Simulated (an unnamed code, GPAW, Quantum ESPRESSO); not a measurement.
# Angle-resolved view of monolayer VO2F, part 2 of 10

Aim: the bands that angle-resolved photoemission would see on monolayer VO2F, and the vacuum level.

unnamed code, Quantum ESPRESSO 7.5 and GPAW 26.7.0; DFT, PBEsol+U, plane-wave PAW, default files, scalar-relativistic (the session's first sound run).

So far. Step 2 (The crystal that the slab is cut from): The starting moments died away, so the state found is non-magnetic.

### 3. Relaxation

System of this step: VO2F. The cell holds 4 atoms: 1 F, 2 O and 1 V. Cell: a = 3.188 Å, b = 4.241 Å, c = 17.453 Å, α = 90.0°, β = 90.0°, γ = 90.0°. It derives from VO2F. How the cell was made: sheets cut from a layered crystal; 1 sheet. Regions: L1, 1 atom (1 F); L2, 2 atoms (1 V and 1 O); L3, 1 atom (1 O). Vacuum lies along c.

Levels and vacuum steps follow bond lengths, so the atoms are relaxed first. A dipole correction cancels the field between unlike faces. A dispersion term is on.

Contents of input.yaml:

```yaml
crystal:
  lattice:
    - [3.188488, 0.0, 0.0]
    - [0.0, 4.241158423, 0.0]
    - [0.0, 0.0, 17.453189806]
  atoms:
    - { symbol: F, position: [0.5, 0.632799561, 0.570279125] }
    - { symbol: O, position: [0.5, 0.156613603, 0.472418712] }
    - { symbol: V, position: [0.5, 0.538913727, 0.471772169], spin: 2.0 }
    - { symbol: O, position: [0.0, 0.644892567, 0.429720875] }
magnetization:
  spin_polarized: true
kpoints:
  mp_grid: { grid: [8, 6, 1] }
scf:
  occupations: { method: fermi_dirac, width: 0.02 }
  n_extra_bands: 8
hamiltonian:
  xc: pbesol
  pseudopotentials: { kind: paw }
  dispersion: d3bj
  hubbard: [{ species: V, l: d, u_eff: 3.25 }]
output:
  forces: true
  write_potential: true
  volumetric_format: []
efield:
  axis: 3
  dipole_correction: true
relax:
  f_tol: 0.03
  max_steps: 45
  cell: { fix: [c, alpha, beta] }
```

The run is started by

```console
> dft run input.yaml --threads 4 --pin off --max-ram 12288MiB --backend cpu --events-out ev --progress --plain --runs-dir out
```

Numbers of over 12 decimals in the logs are rounded to 6 here.

Output:

```text
[...]
Crystal: 4 atoms, lattice volume = 236.017 Å³
Basis set: ecut = 420 eV, 4599 PW (Γ), exchange–correlation on 48×60×240 points (8 copies of the dense FFT grid, shifted against one another)
Bands: 24, of which v1, the nominal top of the filled ones, is band 16 counted from 1 (15 counted from 0)
Symmetry: 2 space group operations
k-points: 20 of 48 (time reversal used)
[...]
Starting moments: Σ|m| = 2 μB on 1 of 4 sites
[...]
SCF iter   1: F=—  HF=-4810.347677 eV  |F-HF|=—  |Δ(HF+E_count)|=         —  Δρ=7.36e-2 (↑7.36e-2 ↓4.65e-2)  dr2=2.90e1  dr2_m=2.03e0  M=0.000 μB ∫|m|=0.634 μB  β_m=0.30  ethr=3.10e-3  p=-0.000 e·Å  D=-5.65e-7 V/Å  ΔV_dip=0.00 eV  dr2_dipole=1.33e-2  V_vac-E_F(+/−)=8.90/8.90 eV  ⟨swp⟩=6.3  Hψ=4591  notcnv=0
efield: sawtooth ramp at fractional position 0.9500 (placed from the atoms, in the widest stretch of the axis that holds none; the zero of the levels goes with the place), width 0.1000; the density the first Hamiltonian is built on has a dipole p = -0.000 e·Å; the dipole correction subtracts the counter field D = -5.65e-7 V/Å, which shifts the + side's vacuum level by +0.00 eV against the − side's; the planar-averaged density in the ramp window peaks in size at 1.2e-6 e/Å³
[...]
spin=Collinear: Resta preconditioning applied to the charge; magnetization (m = ρ↑ − ρ↓) channel mixes plain (no charge-response kernel on spin).
SCF iter   2: F=—  HF=-4806.866180 eV  |F-HF|=—  |Δ(HF+E_count)|=    3.48e0  Δρ=4.52e-2 (↑4.52e-2 ↓4.39e-2)  dr2=1.85e1  dr2_m=4.43e-1  M=0.000 μB ∫|m|=1.701 μB  β_m=0.30  ethr=3.10e-3  p=-0.044 e·Å  D=-3.41e-2 V/Å  ΔV_dip=0.59 eV  dr2_dipole=1.44e-2  V_vac-E_F(+/−)=9.28/8.68 eV  ⟨swp⟩=4.0  Hψ=2819  notcnv=0  defer=120  κ⁻¹=1.0e0(r=1)
[...]
SCF iter  24: F=-4805.688282 eV  HF=-4805.688282 eV  |F-HF|=8.19e-12  |Δ(HF+E_count)|=  3.64e-11  Δρ=8.75e-8 (↑8.75e-8 ↓6.61e-8)  dr2=3.34e-12  dr2_m=1.05e-11  M=0.000 μB ∫|m|=0.000 μB  ethr=1.00e-12  p=-0.117 e·Å  D=-8.99e-2 V/Å  ΔV_dip=1.57 eV  dr2_dipole=1.15e-14  V_vac-E_F(+/−)=7.85/6.28 eV  ⟨swp⟩=4.3  Hψ=3696  notcnv=0
[...]
SCF 1 converged in 24 iterations: F = -4805.688282 eV  dr2 = 3.34e-12
[...]
relax step   1: F+E_penalty+E_count = -4805.68828212 eV  Δ(F+E_penalty+E_count) = +0.000e0 eV  max|allowed force component| = 1.562e0 eV/Å  Δτ_max = 0.0000 Å  P = -1.880 GPa  Ω = 236.017 Å³  fix = [c, alpha, beta]  reactions: c -1.799 GPa; alpha +0.110 GPa/rad  (24 SCF iters, accepted)
Crystal: 4 atoms, lattice volume = 231.383 Å³
Basis set: ecut = 420 eV, 4523 PW (Γ), exchange–correlation on 48×60×240 points (8 copies of the dense FFT grid, shifted against one another)
[...]
Starting moments: Σ|m| = 2 μB on 1 of 4 sites; this step starts from the density that it was given
[...]
iter 1 solved again at ethr=5.97e-5 eV; its pass at ethr=3.10e-3 eV (dr2=1.91e-2 eV) is discarded
SCF iter   1: F=—  HF=-4805.768559 eV  |F-HF|=—  |Δ(HF+E_count)|=         —  Δρ=1.84e-3 (↑1.84e-3 ↓1.72e-3)  dr2=1.91e-2  dr2_m=2.65e-3  M=0.000 μB ∫|m|=0.011 μB  β_m=0.30  ethr=5.97e-5  p=-0.115 e·Å  D=-8.99e-2 V/Å  ΔV_dip=1.57 eV  dr2_dipole=1.14e-3  V_vac-E_F(+/−)=7.89/6.32 eV  ⟨swp⟩=2.9  Hψ=4863  notcnv=0
efield: sawtooth ramp at fractional position 0.9500 (handed on by an earlier solve), width 0.1000; the density the first Hamiltonian is built on has a dipole p = -0.115 e·Å; the dipole correction subtracts the counter field D = -8.99e-2 V/Å, which shifts the + side's vacuum level by +1.57 eV against the − side's; the planar-averaged density in the ramp window peaks in size at 8.9e-7 e/Å³
[...]
SCF iter   2: F=—  HF=-4805.765681 eV  |F-HF|=—  |Δ(HF+E_count)|=   2.88e-3  Δρ=1.28e-3 (↑1.06e-3 ↓1.28e-3)  dr2=6.62e-3  dr2_m=1.35e-3  M=0.000 μB ∫|m|=0.009 μB  β_m=0.30  ethr=5.97e-5  p=-0.106 e·Å  D=-8.25e-2 V/Å  ΔV_dip=1.44 eV  dr2_dipole=3.75e-8  V_vac-E_F(+/−)=7.75/6.31 eV  ⟨swp⟩=2.2  Hψ=1486  notcnv=0  κ⁻¹=1.0e0(r=1)
[...]
SCF iter  14: F=-4805.765318 eV  HF=-4805.765318 eV  |F-HF|=5.46e-12  |Δ(HF+E_count)|=  1.57e-10  Δρ=1.64e-7 (↑1.64e-7 ↓1.51e-7)  dr2=1.80e-11  dr2_m=4.65e-11  M=0.000 μB ∫|m|=0.000 μB  ethr=1.00e-12  p=-0.102 e·Å  D=-8.01e-2 V/Å  ΔV_dip=1.40 eV  dr2_dipole=4.05e-13  V_vac-E_F(+/−)=7.64/6.24 eV  ⟨swp⟩=4.2  Hψ=4152  notcnv=0
the starting moments were not kept: the SCF closed with an absolute magnetisation of 9.1e-6 μB, where they sum to 2 μB in size (1 site). That is at most 0.1 of that sum. Measured as dr2_m measures the in/out step, that magnetisation stands 4.2e-11 eV from none, at or under the dr2_threshold of 4.0e-7 eV: it is no larger than a step whose dr2_m would equal this threshold.
SCF 2 converged in 14 iterations: F = -4805.765318 eV  dr2 = 1.80e-11
relax step   2: F+E_penalty+E_count = -4805.76531773 eV  Δ(F+E_penalty+E_count) = -7.704e-2 eV  max|allowed force component| = 6.547e-1 eV/Å  Δτ_max = 0.0149 Å  P = -0.795 GPa  Ω = 231.383 Å³  energy of the carried Pulay correction = +4.908e-3 eV  fix = [c, alpha, beta]  reactions: c -0.756 GPa; alpha +0.041 GPa/rad  (14 SCF iters, dr2 threshold 4.00e-7 eV, accepted)
Crystal: 4 atoms, lattice volume = 227.842 Å³
Basis set: ecut = 420 eV, 4425 PW (Γ), exchange–correlation on 48×60×240 points (8 copies of the dense FFT grid, shifted against one another)
[...]
SCF iter  13: F=-4805.782574 eV  HF=-4805.782574 eV  |F-HF|=1.25e-10  |Δ(HF+E_count)|=   1.32e-9  Δρ=2.31e-7 (↑2.31e-7 ↓2.27e-7)  dr2=7.21e-11  dr2_m=6.52e-11  M=0.000 μB ∫|m|=0.000 μB  ethr=3.70e-12  p=-0.094 e·Å  D=-7.50e-2 V/Å  ΔV_dip=1.31 eV  dr2_dipole=1.12e-13  V_vac-E_F(+/−)=7.52/6.21 eV  ⟨swp⟩=5.0  Hψ=4564  notcnv=0
[...]
SCF 3 converged in 13 iterations: F = -4805.782574 eV  dr2 = 7.21e-11
relax step   3: F+E_penalty+E_count = -4805.78257366 eV  Δ(F+E_penalty+E_count) = -1.726e-2 eV  max|allowed force component| = 1.010e-1 eV/Å  Δτ_max = 0.0433 Å  P = +0.112 GPa  Ω = 227.842 Å³  energy of the carried Pulay correction = +8.724e-3 eV  fix = [c, alpha, beta]  reactions: c +0.182 GPa; alpha +0.048 GPa/rad  (13 SCF iters, dr2 threshold 4.00e-7 eV, accepted)
[...]
SCF converged after 8 iterations
Stability not checked: this state was not tested for a lower state beside it, because the mixer in use, unlike msr1, does not test its closes by its own steps (another_mixer; see scf.mixing.algorithm and scf.lower_state_search)
Magnetization: 0.0000 μB (16.0000 up, 16.0000 down)
Absolute magnetization: 0.0000 μB (∫|ρ↑−ρ↓|, with the PAW one-centre terms)
[...]
Per-site moments (μB) at R_I (Å): [(-2.8999191939438056e-8, 0.709478), (-1.708613529143075e-7, 0.656047), (2.0967716369718796e-7, 0.656047), (-9.826141398963645e-8, 0.735971)]
Free energy (F): -4805.777567 eV
[...]
Internal energy: -4805.777567 eV  (E = F + TS)
E sigma→0 (E₀):  -4805.777567 eV
Fermi energy:    -4.232101 eV
Dipole field:    D = -0.074582 V/Å  (p = -0.092990 e·Å, saw-weighted, corrected)
Work function:   Φ+ = 7.5197 eV   Φ− = 6.2180 eV
Levels:          The Fermi level and band energies are counted from a zero that moves with the ramp; work functions are not
[...]
--- Forces (eV/Å), atoms counted from 1 ---
  atom   1  F      0.00000000    -0.00059538    -0.00411108
  atom   2  O      0.00000000    -0.01055864    -0.00055455
  atom   3  V      0.00000000     0.01487420    -0.00289506
  atom   4  O      0.00000000    -0.00372048     0.00756043
  max |Σ_I F_I| component: 2.95e-7 eV/Å
--- Stress (GPa, compression-positive) ---
       -0.000225       0.000000       0.000000
        0.000000      -0.012888       0.001333
        0.000000       0.001333      -0.011930
  P = ⅓ Tr σ = -0.0083 GPa (-0.083 kbar)
--- Band table (eV; the first three rows and the last of 40) ---
  k-point 0 ↑: bands = [... 12 lower, -7.9030, -7.2035, -6.7591, -6.5368, -2.5175, -2.0068, -0.3741, -0.0511, ... 4 higher]
  k-point 1 ↑: bands = [... 12 lower, -7.9407, -7.0667, -6.7571, -6.3213, -2.4064, -1.9510, -0.3266, 0.1600, ... 4 higher]
  k-point 2 ↑: bands = [... 12 lower, -7.9944, -7.0058, -6.7535, -6.0275, -2.1809, -1.8371, -0.2863, 0.2421, ... 4 higher]
  k-point 19 ↓: bands = [... 12 lower, -8.3041, -6.7866, -6.5545, -5.6725, -2.6220, -2.5434, -1.4261, -1.0502, ... 4 higher]
Occupation matrices written to <dir>
--- The result so far, ahead of a search for a lower minimum behind the relaxation; the run's own can be another ---
--- Relaxed structure (7 steps of the walk, 7 accepted, 2 SCFs on fresh bases) ---
  F+E_penalty+E_count = -4805.77756700 eV   max|allowed force component| = 1.487e-2 eV/Å   (the final SCF, on the basis selected at the relaxed cell)
  cell:  # Å, volume = 225.6150 Å³
    - [3.128476, -9.111075762019014e-18, 0]
    - [-1.2119072021183108e-17, 4.132000, 0]
    - [0, 0, 17.453189806]
  atoms:
    - { symbol: F, position: [0.5, 0.634205, 0.568842] }
    - { symbol: O, position: [0.5, 0.155785, 0.472569] }
    - { symbol: V, position: [0.5, 0.540686, 0.472815] }
    - { symbol: O, position: [-1.9850448475775888e-19, 0.642543, 0.429965] }
--- Search for a lower minimum behind the relaxation: the rows below count on from the relaxation's ---
SCF iter   1: F=—  HF=-4810.140459 eV  |F-HF|=—  |Δ(HF+E_count)|=         —  Δρ=7.80e-2 (↑7.80e-2 ↓4.75e-2)  dr2=2.70e1  dr2_m=2.65e0  M=0.000 μB ∫|m|=0.611 μB  β_m=0.30  ethr=3.10e-3  p=-0.000 e·Å  D=-3.78e-7 V/Å  ΔV_dip=0.00 eV  dr2_dipole=3.07e-3  V_vac-E_F(+/−)=9.00/9.00 eV  ⟨swp⟩=6.3  Hψ=4605  notcnv=0  defer=1
efield: sawtooth ramp at fractional position 0.9500 (set: `efield.ramp_position`, or a place that a band, a saddle search or an elastic batch's reference lends), width 0.1000; the density the first Hamiltonian is built on has a dipole p = -0.000 e·Å; the dipole correction subtracts the counter field D = -3.78e-7 V/Å, which shifts the + side's vacuum level by +0.00 eV against the − side's; the planar-averaged density in the ramp window peaks in size at 9.9e-7 e/Å³
[...]
SCF iter   2: F=—  HF=-4806.483745 eV  |F-HF|=—  |Δ(HF+E_count)|=    3.66e0  Δρ=4.34e-2 (↑3.54e-2 ↓4.34e-2)  dr2=1.22e1  dr2_m=6.25e-1  M=0.000 μB ∫|m|=1.486 μB  β_m=0.30  ethr=3.10e-3  p=-0.024 e·Å  D=-1.93e-2 V/Å  ΔV_dip=0.34 eV  dr2_dipole=1.54e-2  V_vac-E_F(+/−)=9.09/8.75 eV  ⟨swp⟩=4.1  Hψ=2782  notcnv=0  defer=120  κ⁻¹=1.0e0(r=1)
[...]
SCF iter   8: F=—  HF=-4805.724641 eV  |F-HF|=—  |Δ(HF+E_count)|=   1.97e-2  Δρ=5.61e-3 (↑5.61e-3 ↓4.98e-3)  dr2=1.51e-3  dr2_m=5.78e-2  M=0.000 μB ∫|m|=0.511 μB  β_m=0.56  ethr=4.89e-6  p=-0.093 e·Å  D=-7.45e-2 V/Å  ΔV_dip=1.30 eV  dr2_dipole=1.86e-7  V_vac-E_F(+/−)=7.64/6.33 eV  ⟨swp⟩=2.0  Hψ=1341  notcnv=0  defer=119
density mixer auto → msr1: gapped (density of states about μ 0.03 of a free-electron gas's, 24 screened modes)
SCF iter   9: F=—  HF=-4805.828587 eV  |F-HF|=—  |Δ(HF+E_count)|=   1.04e-1  Δρ=9.27e-3 (↑5.51e-3 ↓9.27e-3)  dr2=5.54e-1  dr2_m=7.60e-3  M=0.000 μB ∫|m|=0.287 μB  β_m=0.19  ethr=4.71e-6  p=-0.089 e·Å  D=-7.15e-2 V/Å  ΔV_dip=1.25 eV  dr2_dipole=5.01e-4  V_vac-E_F(+/−)=7.61/6.37 eV  ⟨swp⟩=3.2  Hψ=2200  notcnv=0  defer=119  recentre
[...]
SCF iter  22: F=-4805.777567 eV  HF=-4805.777567 eV  |F-HF|=8.00e-11  |Δ(HF+E_count)|=  6.91e-11  Δρ=1.81e-7 (↑1.81e-7 ↓1.10e-7)  dr2=1.10e-10  dr2_m=2.18e-11  M=0.000 μB ∫|m|=0.000 μB  ethr=2.77e-12  p=-0.093 e·Å  D=-7.46e-2 V/Å  ΔV_dip=1.30 eV  dr2_dipole=2.15e-12  V_vac-E_F(+/−)=7.52/6.22 eV  ⟨swp⟩=1.0  Hψ=2021  notcnv=0
SCF 1 converged in 22 iterations: F = -4805.777567 eV  dr2 = 1.10e-10
SCF converged after 8 iterations
[...]
Magnetization: 0.0000 μB (16.0000 up, 16.0000 down)
Absolute magnetization: 0.0000 μB (∫|ρ↑−ρ↓|, with the PAW one-centre terms)
[...]
Per-site moments (μB) at R_I (Å): [(-2.8999191939438056e-8, 0.709478), (-1.708613529143075e-7, 0.656047), (2.0967716369718796e-7, 0.656047), (-9.826141398963645e-8, 0.735971)]
Free energy (F): -4805.777567 eV
[...]
Internal energy: -4805.777567 eV  (E = F + TS)
E sigma→0 (E₀):  -4805.777567 eV
Fermi energy:    -4.232101 eV
Dipole field:    D = -0.074582 V/Å  (p = -0.092990 e·Å, saw-weighted, corrected)
Work function:   Φ+ = 7.5197 eV   Φ− = 6.2180 eV
[...]
--- Forces (eV/Å), atoms counted from 1 ---
  atom   1  F      0.00000000    -0.00059538    -0.00411108
  atom   2  O      0.00000000    -0.01055864    -0.00055455
  atom   3  V      0.00000000     0.01487420    -0.00289506
  atom   4  O      0.00000000    -0.00372048     0.00756043
  max |Σ_I F_I| component: 2.95e-7 eV/Å
--- Stress (GPa, compression-positive) ---
       -0.000225       0.000000       0.000000
        0.000000      -0.012888       0.001333
        0.000000       0.001333      -0.011930
  P = ⅓ Tr σ = -0.0083 GPa (-0.083 kbar)
--- Band table (eV; the first three rows and the last of 40) ---
  k-point 0 ↑: bands = [... 12 lower, -7.9030, -7.2035, -6.7591, -6.5368, -2.5175, -2.0068, -0.3741, -0.0511, ... 4 higher]
  k-point 1 ↑: bands = [... 12 lower, -7.9407, -7.0667, -6.7571, -6.3213, -2.4064, -1.9510, -0.3266, 0.1600, ... 4 higher]
  k-point 2 ↑: bands = [... 12 lower, -7.9944, -7.0058, -6.7535, -6.0275, -2.1809, -1.8371, -0.2863, 0.2421, ... 4 higher]
  k-point 19 ↓: bands = [... 12 lower, -8.3041, -6.7866, -6.5545, -5.6725, -2.6220, -2.5434, -1.4261, -1.0502, ... 4 higher]
--- Relaxed structure (7 steps of the walk, 7 accepted, 2 SCFs on fresh bases) ---
[...]
cell:  # Å, volume = 225.6150 Å³
    - [3.128476, -9.111075762019014e-18, 0]
    - [-1.2119072021183108e-17, 4.132000, 0]
    - [0, 0, 17.453189806]
  atoms:
    - { symbol: F, position: [0.5, 0.634205, 0.568842] }
    - { symbol: O, position: [0.5, 0.155785, 0.472569] }
    - { symbol: V, position: [0.5, 0.540686, 0.472815] }
    - { symbol: O, position: [-1.9850448475775888e-19, 0.642543, 0.429965] }
```

The job ended after 83 s (4 threads of Arm Neoverse V1, shared host; peak memory 0.66 GiB; 5.4 min of CPU time).

Relaxation path:

```csv
step,energy less that of the first step (eV),largest force component (eV/Å),pressure (GPa),volume (Å³)
1,0.0000,1.5625,-1.88,236.02
2,-0.0770,0.6547,-0.80,231.38
3,-0.0943,0.1010,0.11,227.84
4,-0.0954,0.0166,0.01,227.90
5*,-0.0883,0.0171,-0.05,227.90
6,-0.0896,0.0317,0.00,227.07
7,-0.0908,0.0114,0.01,226.17
8,-0.0915,0.0144,0.00,225.61
9*,-0.0893,0.0149,-0.01,225.61
9*,-0.0893,0.0149,-0.01,225.61
```

Relaxation steps marked * repeat the geometry before them on a plane-wave basis chosen anew for their cell, so energy and pressure can jump there.

The run keeps the 2 symmetry operations that it works with, so distortions that break them were not tested.

```csv
cell as run,before,after,change
a (Å),3.188,3.128,-1.9 %
b (Å),4.241,4.132,-2.6 %
```

The atoms that moved most (Å, along periodic axes as changes of fractional coordinates times the final cell, across vacuum about the mean position):

```csv
atom,dx,dy,dz,length
F1,0.000,0.006,-0.025,0.026
V3,0.000,0.007,0.018,0.020
O4,0.000,-0.010,0.004,0.011
```

Final coordinates:

```xyz
4
Lattice="3.1285 0.0000 0.0000 0.0000 4.1320 0.0000 0.0000 0.0000 17.4532" Properties=species:S:1:pos:R:3
F     1.5642    2.6205    9.9281
O     1.5642    0.6437    8.2478
V     1.5642    2.2341    8.2521
O     0.0000    2.6550    7.5043
```

This step gave:

| Quantity | Value |
| --- | --- |
| free energy | -4805.7776 eV |
| Fermi energy | -4.232 eV |
| pressure | -0.008348 GPa |
| gap on the k-mesh | 2.642 eV |
| ionisation potential, upper face | 8.848 eV |
| upper vacuum level less the lowest empty level (Kohn–Sham affinity) | 6.206 eV |
| ionisation potential, lower face | 7.546 eV |

The relaxation ends with a largest force component of 0.015 eV/Å. The starting moments have collapsed: the run ends non-magnetic.

[end of part 2 of 10]

[Logs are printed without paths, hosts, clocks, repeated set-up lines and the standing remarks that a program may print on its own settings, such as how far it seeks lower states.]

[Hosts, paths, dates, database ids (printed as entryN), source tags and the programs' standing remarks are cut or masked in the printed files.]

[Maps of the electrostatic potential energy from the unnamed code leave out the sawtooth potential of an applied field or a dipole correction, so their vacuum need not be flat; work functions include it.]
